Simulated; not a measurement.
# Quasiparticle gap of LiBH4 (P6_3mc)

Aim: the quasiparticle gap of LiBH4 (P6_3mc), starting from PBE.

Main program and level: unnamed code; PBE, then G0W0 on it, plane waves, PAW.

### Step 1. Starting point

Symmetry: P6_3mc, No. 186, hexagonal system. The conventional cell has a = 4.203 Å, b = 4.203 Å, c = 7.420 Å, α = 90.00°, β = 90.00°, γ = 120.00°. Nearest to Li lie 7 H at 1.91 to 2.11 Å and 3 B at 2.50 Å. B has 4 H at 1.22 Å and 3 Li at 2.50 Å nearest. H has 1 B at 1.22 Å and 1 Li at 1.91 Å nearest. Nearest to H lie 1 B at 1.22 Å. Farther neighbours are not listed.

The cell and positions are those that the Materials Project relaxed with its own functionals (PBE, PBE+U or r2SCAN), kept fixed. The default PAW set here is soft_2. Its files were made with PBE.

### Step 2. The PBE band structure

Levels along a band path and on the mesh show where this functional puts the band edges.

This step: DFT, PBE, plane waves, PAW.

input.yaml

```yaml
crystal:
  lattice:
    - [4.2027826574, 0.0, 0.0]
    - [-2.1013913287, 3.6397165479, 0.0]
    - [0.0, 0.0, 7.42011763]
  atoms:
    - { symbol: Li, position: [0.33333333, 0.66666667, 0.11395377] }
    - { symbol: Li, position: [0.66666667, 0.33333333, 0.61395377] }
    - { symbol: B, position: [0.33333333, 0.66666667, 0.53559728] }
    - { symbol: B, position: [0.66666667, 0.33333333, 0.03559728] }
    - { symbol: H, position: [0.33333333, 0.66666667, 0.3712784] }
    - { symbol: H, position: [0.66666667, 0.33333333, 0.8712784] }
    - { symbol: H, position: [0.17516141, 0.35032282, 0.59138218] }
    - { symbol: H, position: [0.64967718, 0.82483859, 0.59138218] }
    - { symbol: H, position: [0.17516141, 0.82483859, 0.59138218] }
    - { symbol: H, position: [0.82483859, 0.64967718, 0.09138218] }
    - { symbol: H, position: [0.35032282, 0.17516141, 0.09138218] }
    - { symbol: H, position: [0.82483859, 0.17516141, 0.09138218] }
kpoints:
  mp_grid: { grid: [6, 6, 4] }
  band_path:
    path:
      - [[0.0, 0.0, 0.0], [0.4999999999996, 4.759106965887e-13, 0.0], [0.3333333333331, 0.333333333334, 0.0], [0.0, 0.0, 0.0], [0.0, 0.0, 0.5], [0.4999999999996, 4.759106965887e-13, 0.5], [0.3333333333331, 0.333333333334, 0.5], [0.0, 0.0, 0.5]]
      - [[0.4999999999996, 4.759106965887e-13, 0.5], [0.4999999999996, 4.759106965887e-13, 0.0]]
      - [[0.3333333333331, 0.333333333334, 0.5], [0.3333333333331, 0.333333333334, 0.0]]
    npoints: 10
hamiltonian:
  xc: pbe
scf:
  occupations: { method: fermi_dirac, width: 0.02 }
  n_extra_bands: 8
output:
  forces: true
  stress: true
  eigenvalues: true
  write_density: true
  write_potential: true
  elf: true
  volumetric_format: npy
```

Run with:

```sh
> dft run input.yaml --threads 3 --pin off --max-ram 64512MiB --backend cuda --events-out ev --progress --plain --runs-dir out --devices 1 --max-vram 24GiB  # rebuilt from the run's record
```

Numbers of over 12 decimals in the logs are rounded to 6 here.

The program printed:

```text
scf.n_extra_bands = 8 over 10 filled bands (N_el = 20.0): the run solves 18 bands
GPUs: using 1 of 1 available (devices: 1).
Engine: dft, x86_64-unknown-linux-gnu
Pseudopotentials: kind: paw
Pseudopotential: Li, paw, valence charge 3, recommended cutoff 420 eV (normal), Li.paw
Pseudopotential: B, paw, valence charge 3, recommended cutoff 420 eV (normal), B.paw
Pseudopotential: H, paw, valence charge 1, recommended cutoff 420 eV (normal), H.paw
Functional definition: PBE
  parameter kappa = 0.804
  parameter beta = 0.066725
  exchange = pbe_x(kappa = kappa, mu = beta*pi^2/3)
  correlation = pbe_c(beta = beta)
device memory: the entry about to start is reckoned to put 1.1 GiB on a device that reports 76.9 GiB free (of which the cap on the GPU budget leaves the run 24.0 GiB)
GPU FFT provider: cuFFT
GPU libraries: cuBLAS 13.8.2, cuFFT 12.4.0, cuSOLVER 12.3.4
Crystal: 12 atoms, lattice volume = 113.505 Å³
Basis set: ecut = 420 eV, 2191 PW (Γ), exchange–correlation on 60×60×100 points (8 copies of the dense FFT grid, shifted against one another)
Bands: 18, of which v1, the nominal top of the filled ones, is band 10 counted from 1 (9 counted from 0)
Symmetry: 12 space group operations
Space group: P63mc (ITA 186), of the structure as read, at distance tolerance 4.8e-5 Å
k-points: 21 of 144 (time reversal used)
Non-local potential: Li, projectors of the file, l = 0: 3, l = 1: 2, l = 2: 1
Non-local potential: B, projectors of the file, l = 0: 2, l = 1: 2, l = 2: 1
Non-local potential: H, projectors of the file, l = 0: 2, l = 1: 1
PAW form: soft (Blöchl's): semilocal exchange-correlation on the pseudo side does not see the compensation charge
PAW one-centre angular grid: Li, 110 points (default); XC on 64 Gauss nodes
PAW one-centre angular grid: B, 110 points (default); XC on 64 Gauss nodes
PAW one-centre angular grid: H, 110 points (default); XC on 64 Gauss nodes
Initial density: superposition of atomic densities (neutral atoms: chi_scale 0, normalization atom), corrected by the library's trained network
Initial wavefunctions: pseudopotential atomic-orbital guess
GPU buffer pool allocated for 45000 grid points (all kernels)
GPU transforms: local potential and band sums: pruned to the plane-wave sphere, on 30×30×50
Functional: x = pbe(κ = 0.804, μ = 0.219515), c = pbe(β = 0.066725)
SCF iter   1: F=—  HF=-851.887178 eV  |F-HF|=—  |Δ(HF+E_count)|=         —  Δρ=1.71e-3  dr2=3.24e-3  ethr=1.77e-3  ⟨swp⟩=7.3  Hψ=2434  notcnv=0
preconditioner: auto → Resta (q_TF=auto, 2.043 Å⁻¹)  ε∞=2.6  [insulator: Δε(μ)=6.797 eV  Ē_g=11.149 eV  σ=0.020 eV  W_gap=1.00  n_scr=22 (ndim 8)  ℏωp=13.9 eV  f_vac=0.091  D(μ)=0.00/eV (n_scr^D=0)  ε∞_Penn≈2.6]
SCF iter   2: F=—  HF=-851.887620 eV  |F-HF|=—  |Δ(HF+E_count)|=   4.42e-4  Δρ=1.00e-3  dr2=1.04e-3  ethr=1.62e-5  ⟨swp⟩=2.7  Hψ=738  notcnv=0  defer=84
SCF iter   3: F=—  HF=-851.888683 eV  |F-HF|=—  |Δ(HF+E_count)|=   1.06e-3  Δρ=1.25e-4  dr2=2.03e-5  ethr=5.19e-6  ⟨swp⟩=2.0  Hψ=547  notcnv=0  defer=84
SCF iter   4: F=—  HF=-851.888778 eV  |F-HF|=—  |Δ(HF+E_count)|=   9.44e-5  Δρ=4.27e-5  dr2=2.18e-6  ethr=1.01e-7  ⟨swp⟩=2.0  Hψ=629  notcnv=0  defer=84
iter 5 did not close the SCF: its close was put off for the readings that it lacked (scf_convergence_deferred on its scf_iter line)
SCF iter   5: F=-851.888784 eV  HF=-851.888784 eV  |F-HF|=1.29e-8  |Δ(HF+E_count)|=   6.27e-6  Δρ=8.10e-6  dr2=8.78e-8  ethr=1.09e-8  ⟨swp⟩=2.0  Hψ=437  notcnv=0  defer=84
SCF iter   6: F=-851.888784 eV  HF=-851.888784 eV  |F-HF|=1.06e-8  |Δ(HF+E_count)|=   3.35e-8  Δρ=1.71e-6  dr2=4.73e-9  ethr=4.39e-10  ⟨swp⟩=9.0  Hψ=2343  notcnv=0
SCF 1 converged in 6 iterations: F = -851.888784 eV  dr2 = 4.73e-9
  greatest PAW one-centre occupation: 1.000 electrons in one spin orbital (limit 2), on the Li atom at site 1 (counted from 0), in its partial waves of l = 0
device memory: the entry about to start is reckoned to put 2.5 GiB on a device that reports 75.2 GiB free (of which the cap on the GPU budget leaves the run 24.0 GiB)
NSCF: frozen V_eff on 93 k-points, pencils in batches of 32, up to order 80
SCF converged after 6 iterations
Free energy (F): -851.888784 eV
Harris-Foulkes:  -851.888784 eV  (|F-HF|=1.06e-8)
Internal energy: -851.888784 eV  (E = F + TS)
E sigma→0 (E₀):  -851.888784 eV
Fermi energy:    0.478719 eV
--- Per-component energies (eV) ---
  E_band       = -266.192475
  E_kinetic    = 254.360650
  E_local      = -623.585264  (includes V_loc(G=0)·N_el)
  E_nonlocal   = -30.702978
  E_hartree    = 184.313734
  E_xc         = -159.070148
  E_vxc        = -198.221146  (∫ρ·V_xc dr)
  E_paw        = -203.955828  (= ΣΔE_a)
  E_vpaw       = -36.661113  (= ΣTr[D̂ρ^β])
  E_aug_tail   = -0.010565  (compensation charges beyond the density's cutoff)
  E_ewald      = -273.238385
  E_smearing   = -0.000000  (= −TS)
  E_closure    = 0.000000  (closes the sum)
  Σ components = -851.888784   (vs F -851.888784, Δ=0.00e0)
--- Forces (eV/Å), atoms counted from 1 ---
  atom   1  Li     0.00000000    -0.00000000     0.00331091
  atom   2  Li     0.00000000     0.00000000     0.00331091
  atom   3  B      0.00000000     0.00000000     0.00391071
  atom   4  B      0.00000000    -0.00000000     0.00391071
  atom   5  H      0.00000000     0.00000000     0.00027625
  atom   6  H      0.00000000    -0.00000000     0.00027625
  atom   7  H      0.00000000     0.00547811    -0.00251599
  atom   8  H     -0.00474418    -0.00273906    -0.00251599
  atom   9  H      0.00474418    -0.00273906    -0.00251599
  atom  10  H      0.00000000    -0.00547811    -0.00251599
  atom  11  H      0.00474418     0.00273906    -0.00251599
  atom  12  H     -0.00474418     0.00273906    -0.00251599
  max |Σ_I F_I| component: 1.00e-4 eV/Å
--- Stress (GPa, compression-positive) ---
       -0.153941      -0.000000       0.000000
        0.000000      -0.153941       0.000000
        0.000000       0.000000      -0.024729
  P = ⅓ Tr σ = -0.1109 GPa (-1.109 kbar)
--- Band table (eV; the first three rows and the last of 21) ---
  k-point 0: bands = [... 6 lower, -2.9469, -2.9469, -2.9247, -2.9247, 4.0045, 4.7128, 5.3721, 5.4455, ... 4 higher]
  k-point 1: bands = [... 6 lower, -2.9433, -2.9433, -2.9276, -2.9276, 4.2208, 4.6943, 5.3870, 5.4549, ... 4 higher]
  k-point 2: bands = [... 6 lower, -2.9352, -2.9352, -2.9352, -2.9352, 4.5719, 4.5719, 5.5106, 5.5106, ... 4 higher]
  k-point 20: bands = [... 6 lower, -4.0084, -4.0084, -3.2276, -3.2276, 4.8546, 4.8546, 5.6554, 5.6554, ... 4 higher]
```

Run time: 10 s. Hardware: 1 × NVIDIA H100 80GB HBM3 (shared by 3 runs) with 3 threads of AMD EPYC 7R13 (Zen 3), shared host; peak memory 0.97 GiB.

This step gave:

* pressure: -0.1109 GPa
* filled bands: 10
* gap: 6.798 eV
* valence top at: Γ
* conduction bottom at: k = (0.000, -0.500, 0.250)
* least direct gap: 6.929 eV

Over mesh and path the gap is 6.798 eV, from k = Γ to k = (0.000, -0.500, 0.250). The least direct gap found is 6.929 eV, at k = Γ.

Electronic bands along the path, in eV, zero at the top of the highest nominally filled band:

```csv
point,band 7,band 8,band 9,band 10,band 11,band 12,band 13,band 14
Γ,-0.02,-0.02,0.00,0.00,6.93,7.64,8.30,8.37
halfway,-0.80,-0.34,-0.23,-0.17,7.22,7.67,8.02,8.89
M,-1.01,-0.59,-0.39,-0.37,6.83,7.31,8.44,9.59
halfway,-1.00,-0.65,-0.60,-0.36,7.16,7.83,8.55,9.38
K,-0.92,-0.92,-0.50,-0.50,7.56,8.35,8.35,9.36
halfway,-0.91,-0.42,-0.37,-0.19,7.40,7.75,8.33,8.83
Γ,-0.02,-0.02,0.00,0.00,6.93,7.64,8.30,8.37
halfway,-0.02,-0.02,0.00,0.00,7.15,7.62,8.31,8.38
A,-0.01,-0.01,-0.01,-0.01,7.50,7.50,8.44,8.44
halfway,-0.61,-0.61,-0.26,-0.26,7.32,7.32,8.45,8.45
L,-0.61,-0.61,-0.48,-0.48,6.98,6.98,8.51,8.51
halfway,-0.90,-0.90,-0.35,-0.35,7.32,7.32,8.81,8.81
H,-1.08,-1.08,-0.30,-0.30,7.78,7.78,8.58,8.58
halfway,-0.72,-0.72,-0.29,-0.29,7.40,7.40,8.64,8.64
A,-0.01,-0.01,-0.01,-0.01,7.50,7.50,8.44,8.44
jump to L,-0.61,-0.61,-0.48,-0.48,6.98,6.98,8.51,8.51
halfway,-0.87,-0.56,-0.43,-0.40,6.80,7.26,8.64,8.71
M,-1.01,-0.59,-0.39,-0.37,6.83,7.31,8.44,9.59
jump to H,-1.08,-1.08,-0.30,-0.30,7.78,7.78,8.58,8.58
halfway,-1.02,-1.02,-0.39,-0.39,7.85,8.02,8.02,9.30
K,-0.92,-0.92,-0.50,-0.50,7.56,8.35,8.35,9.36
```

ELF in the ac plane at fractional y = 0.333, with atoms of Li and B and H within 0.2 Å of it. It is the smooth field of the valence electrons, not physical close to the nuclei.

Ten even steps from '_' (0.02 × 1e-1) to '@' (9.98 × 1e-1), each cell a mean:
```
::..____::--==++**####**====
..______..::==##@@@@@@%%++--
__________::**@@@@@@@@@@##--
__________::##@@@@@@@@@@%%--
____________==%%@@@@@@@@++..
__..::::______--==++++--..__
--**####--..________________
##@@@@@@%%--____--**++..__::
@@@@@@@@@@**....%%@@@@--__==
@@@@@@@@@@**....%%@@@@--__++
@@@@@@@@@@**..__--##++____++
##%%@@@@%%++..____________--
--++++++==::______________..
..::::::::..________________
..::::::..__________________
__..::::..__________________
____..______________________
____________....______....__
..______..--==--::....--==--
++..__..==####**==----++##%%
%%--__::##@@@@##++--==##%%@@
%%==__::##@@@@%%==..--##@@@@
%%--__::##@@%%##::__..**%%@@
**::__..++####++::__..==**##
```
Columns run along a (4.2 Å), rows up along c (7.4 Å). Atoms in or near the plane, at fractional coordinates: Li at (0.67, 0.61), B at (0.67, 0.04), H at (0.67, 0.87), H at (0.18, 0.59).

Electrostatic potential energy in the ac plane at fractional y = 0.333, with atoms of Li and B and H within 0.2 Å of it. With pseudopotentials it is smooth inside the atoms' cores, unlike the true potential.

Values in eV, 24 rows by 14 columns, each cell a mean:
```
  4   4   3   3   4   3   2  -5 -18 -29 -23  -8   0   3
  4   4   4   4   4   4   3   0  -7 -18 -11  -1   3   4
  4   4   4   4   4   4   4   1 -16 -39 -25  -1   3   4
  4   4   4   4   4   4   4   1 -10 -29 -17   0   3   4
  4   4   4   4   4   4   3   2   0  -4  -2   2   3   4
  4   4   4   4   4   3   3   1   0  -1   0   1   2   3
  3   4   4   4   3   3   1  -1  -4  -6  -5  -2   1   2
  2   2   0   1   2   2   0  -6 -17 -23 -20  -9  -1   1
  1  -6 -20 -11   0   1  -1 -12 -26 -36 -30 -16  -3   1
  0 -16 -39 -26  -2   1  -1 -12 -26 -36 -30 -16  -3   1
  1  -6 -19 -11   0   2   0  -5 -15 -21 -17  -8  -1   1
  3   2   0   1   2   2   1  -1  -4  -6  -5  -2   1   2
  4   4   4   4   4   3   3   1   0   0   0   1   2   3
  4   4   4   4   4   4   3   3   2   2   2   3   3   4
  4   4   4   4   4   4   4   4   3   3   3   3   4   4
  4   4   4   4   4   4   4   4   4   4   4   4   4   4
  4   4   4   4   4   4   4   4   4   4   4   4   4   4
  4   3   3   3   4   4   4   4   4   4   4   4   4   4
  3   3   3   3   3   3   4   4   4   4   4   4   4   4
  2   2   2   2   2   2   3   2   1   1   1   2   3   3
  2   2   1   1   1   1   0  -1  -6 -11  -8  -3   0   1
  1   1   1   1   1   0  -2  -9 -27 -35 -31 -14  -3  -1
  2   2   2   2   2   1  -2 -18 -37 -39 -39 -26  -5   0
  3   3   3   3   3   2  -1 -16 -36 -39 -38 -23  -3   1
```
Columns run along a (4.2 Å; values clipped at the 3rd and 97th percentile), rows up along c (7.4 Å). Atoms in or near the plane, at fractional coordinates: Li at (0.67, 0.61), B at (0.67, 0.04), H at (0.67, 0.87), H at (0.18, 0.59).

[end of part 1 of 2]

[Paths, hosts, dates, memory and timing lines, banners, echoed tables and standing remarks are left out of the program output.]

[Logs are printed without paths, hosts, clocks, repeated set-up lines and the standing remarks that a program may print on its own settings, such as how far it seeks lower states.]

[Runs of the session that timed out or met a known fault of the program may be left out.]

[Cells called generated may have been cut or substituted from an entry of the Crystallography Open Database or the Materials Project.]

[Hosts, paths, dates, database ids (printed as entryN), source tags and the programs' standing remarks are cut or masked in the printed files.]

[Where an RPA ε∞ is given, it is that of the G0W0 mesh and is not shown converged in it. Names of k-points follow the symmetry that the program found, which can be lower than the space group named. Band edges on a path are those of the sampled points; other points can move an edge, and change direct to indirect where valleys lie close.]

[Hybrid gaps are those of their k-mesh and are not shown converged in it.]
